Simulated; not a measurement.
# H_O (+1) in a 96-atom cell of SiO2 (P4_2/mnm), part 2 of 2

Wanted: the geometry of H_O at charge +1 in SiO2 (P4_2/mnm), and the states that it brings. We take a cell of 96 host atoms with 1 O taken out and 1 H put in.

Plane-wave PAW DFT, r2SCAN; relaxation and single points of a defect supercell at fixed charge in a uniform background.

So far: Set-up; Relaxation, r2SCAN.

### Step 3. Single point on the relaxed structure

Level of this step: plane-wave PAW DFT, r2SCAN; single point of a charged defect supercell on the structure relaxed with r2SCAN; PAW set soft_1.

Defect states can disperse in a cell of this size, so the energy is taken again at a 2×2×2 shifted mesh, on the relaxed structure. This run also reports how far each state near the gap is spread.

The sampling is now a 2×2×2 shifted mesh.

Input file qp1.point/input.yaml:

```yaml
crystal:
  checkpoint: "../qp1.relax.run"
  host: checkpoint
total_charge: 1
basis:
  ecutwfc: 500
  xc_grid: 2
hamiltonian:
  xc: r2scan
  pseudopotentials: { kind: paw, paw: { folder: soft_1 } }
kpoints:
  mp_grid: { grid: [2, 2, 2], shift: [0.5, 0.5, 0.5] }
scf:
  occupations: { method: fermi_dirac, width: 0.01 }
  max_iter: 60
output:
  forces: true
  eigenvalues: true
  charged_corrections:
    epsilon: [3.41, 3.41, 3.58]
    static_epsilon: [11.6, 11.6, 9.01]
    defect_position: [0.528052, 0.721948, 0.375]
  eigenstates: { localisation: true }
  populations: true
  band_densities: [{ bands: [v1, v1] }, { bands: [c1, c1] }]
  write_density: true
  write_potential: true
  volumetric_format: npy
  elf: true
checkpoint:
  read: "../qp1.relax.run"
  write: "../qp1.point.run"
  compress: false
  write_wavefunctions: false
  write_every: 100000
```

The run is started by

```console
> dft run input.yaml --threads 8 --pin off --max-ram 22609MiB --backend cpu --events-out ev --progress --plain --runs-dir out
```

Numbers of over 12 decimals in the logs are rounded to 6 here.

The log of the run:

```text
[...]
crystal.checkpoint: the structure is that of <dir>, a `relax` run, at its step 6: its result, under r2scan at a charge of 1 e; 96 atoms read, 0 with a starting moment; crystal.structure_sha256 for this input is
[...]
Crystal: 96 atoms, lattice volume = 747.688 Å³
Basis set: ecut = 500 eV, 18959 PW (Γ), exchange–correlation on 150×150×180 points (8 copies of the dense FFT grid, shifted against one another)
Bands: 349, of which v1, the nominal top of the filled ones, is band 253 counted from 1 (252 counted from 0)
Symmetry: 1 space group operations
[...]
k-points: 4 of 8 (time reversal used)
[...]
SCF iter   5: F=-56406.348918 eV  HF=-56406.348918 eV  |F-HF|=3.18e-8  |Δ(HF+E_count)|=   1.98e-7  Δρ=4.34e-6  dr2=9.21e-8  dr2_τ=1.35e-8  ethr=1.98e-11  ⟨swp⟩=25.2  Hψ=12822  notcnv=0
SCF 1 converged in 5 iterations: F = -56406.348918 eV  dr2 = 9.21e-8
[...]
SCF converged after 5 iterations
Free energy (F): -56406.348918 eV
[...]
Internal energy: -56406.348918 eV  (E = F + TS)
E sigma→0 (E₀):  -56406.348918 eV
Fermi energy:    12.666972 eV
[...]
--- Forces (eV/Å), atoms counted from 1 ---
  atom   1  Si    -0.00421458     0.00167547     0.00005596
  atom   2  Si     0.00055572    -0.00252805     0.00090332
  [... 25 atoms left out ...]
  atom  28  Si     0.02171267    -0.02258487    -0.00227718
  [... 1 atom left out ...]
  atom  30  O     -0.02917888    -0.01616678     0.00489254
  [... 13 atoms left out ...]
  atom  44  O      0.01842148    -0.01954347     0.00347391
  [... 8 atoms left out ...]
  atom  53  O      0.01900778    -0.01270189    -0.00395366
  [... 1 atom left out ...]
  atom  55  O      0.01444037     0.03032850    -0.00544851
  [... 18 atoms left out ...]
  atom  74  Si    -0.00204509     0.00055451    -0.01207648
  [... 6 atoms left out ...]
  atom  81  H     -0.02299292     0.02527368     0.00055571
  [... 1 atom left out ...]
  atom  83  O     -0.02601147     0.02672982    -0.00100718
  [... 1 atom left out ...]
  atom  85  Si    -0.00407150     0.00042263     0.01291430
  [... 3 atoms left out ...]
  atom  89  O      0.01629753    -0.00973543    -0.00519041
  [... 7 atoms left out ...]
  max |Σ_I F_I| component: 6.26e-3 eV/Å
[...]
F Makov-Payne    = n/a  (the rows are of the electrons' constant alone; dft place-levels tells what screens the charge)
[...]
--- Band table (eV) ---
[...]
[... further k-points left out ...]
--- Löwdin populations: 96 sites ---
  site symbol       q [e]
     0     Si      2.3324
     1     Si      2.3287
  [... 25 atoms left out ...]
    27     Si      2.3276
  [... 1 atom left out ...]
    29      O      6.7222
  [... 13 atoms left out ...]
    43      O      6.7222
  [... 8 atoms left out ...]
    52      O      6.7222
  [... 1 atom left out ...]
    54      O      6.7222
  [... 18 atoms left out ...]
    73     Si      2.3978
  [... 6 atoms left out ...]
    80      H      1.2171
  [... 1 atom left out ...]
    82      O      6.7213
  [... 1 atom left out ...]
    84     Si      2.3977
  [... 3 atoms left out ...]
    88      O      6.7285
  [... 7 atoms left out ...]
  spilling = 0.011898 (of n_electrons = 506.000000)
--- Band densities, each state counted as filled ---
  window                                       electrons  max residual (eV)  cut levels
  bands: [v1, v1]                               2.000000             3.6e-9           0
  bands: [c1, c1]                               2.000000             4.5e-4           0
```

It took 82 s on 8 threads of Arm Neoverse V2, shared host; peak memory 6.1 GiB; 11 min of CPU time.

Under r2SCAN at a 2×2×2 shifted mesh the largest force component on this structure is 0.03 eV/Å.

From eigenstates.tsv, first k-point; energies on the run's zero. The participation number counts the atoms that a state is spread over, of 96; bands count from 0.

```
spin  band  energy (eV)  occupation  participation  largest share on  share
both   247        8.999        2.00           40.6               O77   0.06
both   248        9.035        2.00           44.8               O31   0.05
both   249        9.126        2.00           42.9               O66   0.04
both   250        9.140        2.00           48.7               O90   0.03
both   251        9.316        2.00           60.0                O9   0.03
both   252        9.850        2.00           61.5               O21   0.02
both   253       15.506        0.00            7.4               H81   0.25
both   254       16.017        0.00            7.3              Si28   0.27
both   255       16.960        0.00           88.1              Si39   0.02
both   256       18.064        0.00           84.9              Si13   0.02
both   257       18.307        0.00           54.7              Si76   0.06
```

Under r2SCAN at the first k-point of a 2×2×2 shifted mesh, the highest filled state is spread over 62 of 96 atoms, and the lowest empty one, 5.66 eV above it, is spread over 7 of 96 atoms.

Valence electrons by atom (Löwdin), nearest atoms first, with the excess over far atoms of the same element, which can also hold differences between inequivalent host sites (the log counts sites from 0):

```
atom  distance from the centre (Å)  electrons  excess
 H81                          0.12      1.217       -
Si85                          1.82      2.398   0.064
Si74                          1.83      2.398   0.064
Si28                          2.03      2.328  -0.006
 O83                          2.30      6.721  -0.009
 O44                          2.48      6.722  -0.008
 O30                          2.48      6.722  -0.008
 O53                          2.48      6.722  -0.008
```

Smooth density of the highest filled band in the ab plane at fractional z = 0.375, through the centre, with atoms of Si and O and H within 0.45 Å of it.

Ten steps, logarithmic in the rise over the least value, from '_' (0.00 × 1e-2 Å⁻³) to '@' (3.19 × 1e-2 Å⁻³), each cell a mean:
```
@@##==....====::____..--==**##**::__--++**==..____--==##
%%##==..____..____________==**++--____..::..________..++
====--..__........________::----::..__......________..::
....____..--++==::__________........::==++==::__________
====--____==####--....______........::++####--..______..
##%%**--__::**####++--..__..::--::....--**####==..__..--
@@@@**--..__..++##**--......==++==::..__::##%%**::__--**
####--..______..----::......--====::..__..--++==::__..++
----::____::::..____..........::::......::..........__..
....____..--**++--____::--::..........--++==::__..----::
--____::==##@@%%++....==**++::____::==**%%##==__::++####
++--....++%%@@##==....==##%%++==....==%%%%##==__::++%%@@
@@%%==..::++**==..____::==++%%##==..::++++--..__..--++##
%%##++::__..::..________..--****==..____....________..++
====--::..::::..____________::::::....::::::..________::
....__..--++**++::__________________::++**++::__________
====--..--**@@%%--::..____..--==::__::**@@%%--::..____..
%%%%**--..++##%%%%**--..::==##%%**::..==##%%%%**--__::==
@@@@##==..__::##@@##==..--**@@@@##==..__::##@@##==..--##
%%##--::______--++++--__::++##**--::______--++++--..::++
====..____........::..____::==--..____..::....::::..__::
....______--++==..____....__________..--**++::__::------
--____..--**%%**--__..--++==..____::==##@@%%==__::++####
++--....==####++--__..==####==::__::++%%@@##==..::++%%@@
```
Columns run along a (9.9 Å), rows up along b (9.9 Å). Atoms in or near the plane, at fractional coordinates: Si at (0.37, 0.38), O at (0.25, 0.25), O at (0.00, 0.00), O at (0.03, 0.22), O at (0.22, 0.03), Si at (0.36, 0.89), O at (0.26, 0.75), O at (0.00, 0.50), O at (0.03, 0.72), O at (0.22, 0.53), Si at (0.88, 0.37), O at (0.75, 0.25), O at (0.50, 0.00), O at (0.53, 0.22) and more.

Smooth density of the lowest empty band in the ab plane at fractional z = 0.375, through the centre, with atoms of Si and O and H within 0.45 Å of it.

Ten steps, logarithmic in the rise over the least value, from '_' (0.00 Å⁻³) to '@' (0.12 Å⁻³), each cell a mean:
```
________________________..====::________________________
________________________..--==::________________________
______________________..........::..________::::....____
__________..________..::::--==++++==::::--::--==--::____
..______..::::::--....::::::++######++==%%##--++++--..__
--::____....::--++--..--==----##@@@@%%++@@@@++--==--....
--::........__..==::..==****++++%%@@@@##**##++..::..__..
..........__________::++##%%%%##++%%@@%%++::::__________
____________________..==**%%@@@@##==****==..____________
______________________..==**@@@@@@**::::----::..________
____________....______::++****####**::==####++::________
____________....______::##@@@@++----::##%%**++--..__..::
____________________..::--**##++..__..++**--..::..__....
__________________..::======::..____..::----..__________
____________________..--++==--..________......__________
______________________..----::..________________________
__________________________..____________..::..__________
__________________________::--::__________..____________
__________________________..--::________________________
____________________________..::..______________________
______________________________....______________________
________________________..........______________________
______________________..::::....________________________
________________________..--..________......____________
```
Columns run along a (9.9 Å), rows up along b (9.9 Å). Atoms in or near the plane, at fractional coordinates: Si at (0.37, 0.38), O at (0.25, 0.25), O at (0.00, 0.00), O at (0.03, 0.22), O at (0.22, 0.03), Si at (0.36, 0.89), O at (0.26, 0.75), O at (0.00, 0.50), O at (0.03, 0.72), O at (0.22, 0.53), Si at (0.88, 0.37), O at (0.75, 0.25), O at (0.50, 0.00), O at (0.53, 0.22) and more.

ELF in the ab plane at fractional z = 0.375, through the centre, with atoms of Si and O and H within 0.45 Å of it. It is the smooth field of the valence electrons, not physical close to the nuclei.

Ten even steps from '0' (0.25 × 1e-1) to '9' (9.95 × 1e-1), each cell a mean:
```
6851367883278568413778842686
8750013441158888500135631478
4420012221224665200112212234
1000157775211211002577642123
7530278778522333103787873267
6774167568622699723775784268
5476237778611799962577873147
7675112466300599962135652026
5642143211000147632332110002
2212577630024432225776200233
7414765761157874147657611577
7732774673168677327746732686
6851367885268668513778842686
8751013553147887510135531478
4420011221223443200112212234
2000167774212310001577742123
7530278788326775302787883268
6773267568426867731675684268
4476247787414754762477884147
7775113565202676751135652026
5641243211000256421332110002
2112577620013222125776200233
7414755761157763147657611677
7732765773278677337746732676
```
Columns run along a (9.9 Å), rows up along b (9.9 Å). Atoms in or near the plane, at fractional coordinates: Si at (0.37, 0.38), O at (0.25, 0.25), O at (0.00, 0.00), O at (0.03, 0.22), O at (0.22, 0.03), Si at (0.36, 0.89), O at (0.26, 0.75), O at (0.00, 0.50), O at (0.03, 0.72), O at (0.22, 0.53), Si at (0.88, 0.37), O at (0.75, 0.25), O at (0.50, 0.00), O at (0.53, 0.22) and more.

### Step 4. Results

- charge: +1
- total moment: none, the run has no spin polarisation
- energy gained in the first finished relaxation of this state as set up: 4.21 eV, from the randomly displaced start
- largest displacement from the ideal sites: 0.21 Å
- neighbours of H81: Si 1.75, Si 1.75, Si 2.14, O 2.18, O 2.44, O 2.44, O 2.44, O 2.44 Å
- correction by place-levels, image charge and alignment (r2SCAN): 0.08 eV
- move of H81 off its site: 0.12 Å
- highest filled state at the first k-point: spread over 62 of 96 atoms
- lowest empty state at the first k-point: 5.66 eV above it, spread over 7 of 96 atoms

What this shows: At charge +1 the cell relaxes by 4.21 eV from its start (a figure that depends in part on that start) in its first finished relaxation; after the last one (r2SCAN) atoms stand up to 0.21 Å from the ideal sites; at the first k-point the highest filled state is spread over 62 of 96 atoms and the lowest empty one lies 5.66 eV above it. place-levels (r2SCAN) holds charge +1 at 0 μB, and puts (+2/+1) at 0.00 eV (with band filling) and (+1/0) at 4.54 eV (no change of the lowest state) above the valence top, with a gap of 6.53 eV. The energy fell by 4.209 eV from the randomly displaced start; against the sites as typed, Si28 ends farthest off, by 0.21 Å, once the mean shift is taken out. Against a neutral run at the same places, place-levels reads the difference in charge as narrow (1.16 Å where it is widest against the cell, wide from 1.37 Å); the carrier so read can be that of either run. Limits: r2SCAN makes the gap too small and tends to spread out bound carriers.

[Logs are printed without paths, hosts, clocks, repeated set-up lines and the standing remarks that a program may print on its own settings, such as how far it seeks lower states.]

[Hosts, paths, dates, database ids (printed as entryN), source tags and the programs' standing remarks are cut or masked in the printed files.]

[A defect's name tells the site on which it was built; relaxed atoms can leave that site.]

[For some hosts the program warned that the k-mesh of the response run may be too coarse for force constants and the static dielectric constant; such warnings are not shown here.]
